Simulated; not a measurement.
## Magnetic state of MnGa4 from several starts

A self-consistent run ends on one state, which hangs on the start. Several orders of MnGa4 are therefore started and their energies compared.

Main program and level: unnamed code; PBEsol; plane-wave spin-polarised DFT, collinear, default PAW files, self-consistent single point.

**What experiment says.**

For MnGa4, cubic PtHg4 type (annealed stoichiometric polycrystalline sample, 1.5 K), “Antiferromagnetic ground state in the MnGa4 intermetallic compound” (2018, arxiv:1802.03256) gives, by neutron powder diffraction: moment (ordered moment per Mn) 0.8 ± 0.03 μB.

Report form: the programs' logs are mostly left out.

### 1. The structure

It takes space group Im-3m (No. 229, cubic). Conventional cell: a = 5.544 Å, b = 5.544 Å, c = 5.544 Å, α = 90.00°, β = 90.00°, γ = 90.00°. Mn has 8 Ga at 2.40 Å nearest. Ga has 2 Mn at 2.40 Å nearest. Farther neighbours are not listed.

### 2. Order 1, typed as ferro +

The density is converged from the given moments; the state reached depends on that start.

All moments start parallel, the simplest order.

input.yaml reads:

```yaml
crystal:
  lattice:
    - [-2.77186439, 2.77186439, 2.77186439]
    - [2.77186439, -2.77186439, 2.77186439]
    - [2.77186439, 2.77186439, -2.77186439]
  atoms:
    - { symbol: Mn, position: [0.0, 0.0, 0.0], spin: 3.5 }
    - { symbol: Ga, position: [0.0, 0.0, 0.5] }
    - { symbol: Ga, position: [0.0, 0.5, 0.0] }
    - { symbol: Ga, position: [0.5, 0.0, 0.0] }
    - { symbol: Ga, position: [0.5, 0.5, 0.5] }
magnetization:
  spin_polarized: true
kpoints:
  mp_grid: { grid: [10, 10, 10] }
hamiltonian:
  xc: pbesol
scf:
  occupations: { method: fermi_dirac, width: 0.1 }
checkpoint:
  write: ground.run
  compress: false
  write_wavefunctions: false
  write_every: 100000
```

Launch:

```bash
> dft run input.yaml --threads 4 --pin off --max-ram 8192MiB --backend cpu --events-out ev --progress --plain --runs-dir out
```

Wall time 8.1 s (4 threads of Arm Neoverse V1, shared host); peak memory 0.59 GiB.

Site moment by atom:

```
atom  site moment (μB)
 Mn1             0.516
 Ga2            -0.008
 Ga3            -0.008
 Ga4            -0.008
 Ga5            -0.008
```

The run ends ferromagnetic, with moments up to 0.516 μB.

### 3. Start 2: antiferro q=(1/2,1/2,1/2) +−

Wavevectors q are in fractions of the reciprocal vectors of the first cell as typed.

Now an order with opposed moments, at the same cutoff and smearing.

The cell is doubled to 10 atoms to hold this order.

input.yaml, the sections that differ from step 2:

```yaml
crystal:
  lattice:
    - [-5.54372878, 5.54372878, 5.54372878]
    - [0.0, 0.0, 5.54372878]
    - [0.0, 5.54372878, 0.0]
  atoms:
    - { symbol: Mn, position: [0.0, 0.0, 0.0], spin: 3.5 }
    - { symbol: Mn, position: [0.5, 0.0, 0.0], spin: -3.5 }
    - { symbol: Ga, position: [0.75, 0.0, 0.5] }
    - { symbol: Ga, position: [0.25, 0.0, 0.5] }
    - { symbol: Ga, position: [0.75, 0.5, 0.0] }
    - { symbol: Ga, position: [0.25, 0.5, 0.0] }
    - { symbol: Ga, position: [0.25, 0.0, 0.0] }
    - { symbol: Ga, position: [0.75, 0.0, 0.0] }
    - { symbol: Ga, position: [0.75, 0.5, 0.5] }
    - { symbol: Ga, position: [0.25, 0.5, 0.5] }
kpoints:
  mp_grid: { grid: [5, 10, 10] }
# magnetization, hamiltonian, scf, checkpoint: as in step 2
```

Wall time 16 s (4 threads); peak memory 1 GiB.

Site moment by atom:

```
atom  site moment (μB)
 Mn1              1.01
 Mn2             -1.01
 Ga3              0.00
 Ga4              0.00
 Ga5              0.00
 Ga6              0.00
 Ga7              0.00
 Ga8              0.00
 Ga9              0.00
Ga10              0.00
```

The run ends antiferromagnetic, with moments up to 1.01 μB, 5.07 meV an atom below the first run in free energy.

### 4. Start 3: antiferro q=(0,0,1/2) +−

The cell is doubled to 10 atoms to hold this order.

This run holds the same structure in another cell (a 9.602 → 4.801 Å, b 5.544 → 4.801 Å, c 5.544 → 9.602 Å, α 90.0 → 109.5°, β 54.7 → 109.5°, γ 54.7 → 109.5°).

input.yaml, the sections that differ from step 3:

```yaml
crystal:
  lattice:
    - [-2.77186439, 2.77186439, 2.77186439]
    - [2.77186439, -2.77186439, 2.77186439]
    - [5.54372878, 5.54372878, -5.54372878]
  atoms:
    - { symbol: Mn, position: [0.0, 0.0, 0.0], spin: 3.5 }
    - { symbol: Mn, position: [0.0, 0.0, 0.5], spin: -3.5 }
    - { symbol: Ga, position: [0.0, 0.0, 0.25] }
    - { symbol: Ga, position: [0.0, 0.0, 0.75] }
    - { symbol: Ga, position: [0.0, 0.5, 0.0] }
    - { symbol: Ga, position: [0.0, 0.5, 0.5] }
    - { symbol: Ga, position: [0.5, 0.0, 0.0] }
    - { symbol: Ga, position: [0.5, 0.0, 0.5] }
    - { symbol: Ga, position: [0.5, 0.5, 0.25] }
    - { symbol: Ga, position: [0.5, 0.5, 0.75] }
kpoints:
  mp_grid: { grid: [10, 10, 5] }
# magnetization, hamiltonian, scf, checkpoint: as in step 3
```

Elapsed: 6.5 min, on 4 threads; peak memory 6.4 GiB.

The run was cut off at its time limit.

### 5. Ranking

Lowest of the starts tried; no proof of the ground state. Ranking, by row:

```
                 typed order        final state  order kept  energy over the lowest (meV an atom)  energy (meV a magnetic atom)  largest moment (μB)  net moment (μB a cell)  atoms
antiferro q=(1/2,1/2,1/2) +-  antiferromagnetic         yes                                     0                             0                1.006                       0     10
                     ferro +      ferromagnetic         yes                                 5.067                         25.33                0.516                   0.491      5
```

### 6. What came out

| Quantity | Value |
| --- | --- |
| lowest state found | antiferromagnetic (typed antiferro q=(1/2,1/2,1/2) +−) |
| largest site moment in that state | 1.01 μB |
| net moment a cell in that state | 0 μB |
| next state | ferromagnetic, 25.3 meV a magnetic atom higher |

In words: Of the runs that finished, the antiferromagnetic state from the start «antiferro q=(1/2,1/2,1/2) +−» lies lowest, with moments up to 1.01 μB, 25 meV a magnetic atom below the next, a ferromagnetic state. Not in the ranking, since the run did not finish: «antiferro q=(0,0,1/2) +−». These are free energies at a smearing of 0.1 eV.

Caveats: Only free energies at a smearing of 0.1 eV are compared; with states at the Fermi level the differences shift at zero width. Only the starts of this study were tried; further patterns, canted and longer-period orders are not in the ranking. Computed site moments are spin alone, inside a sphere; measured ones hold the orbital part as well. The cell is a computed entry of a database, at its computed volume; whether it is the phase that this substance takes at low temperature was not checked, so the results belong to this structure alone.

Calculation against experiment:

| quantity | measured | PBEsol |
| --- | --- | --- |
| moment (Mn) (μB) | 0.8 | 1.01 (+25.8 %) |

Measured values from arxiv:1802.03256 (2018).

How well it matches: The moment is off by +25.8 %. No cell relaxation is part of this session.

[Logs and program files are shortened in this print: banners, set-up blocks, solver, clock and traceback lines can be left out without a mark of their own.]

[Logs are printed without paths, hosts, clocks, repeated set-up lines and the standing remarks that a program may print on its own settings, such as how far it seeks lower states.]

[Hosts, paths, dates, database ids (printed as entryN), source tags and the programs' standing remarks are cut or masked in the printed files.]

[Where a cell is said to come from a database of computed structures, the database is the Materials Project.]
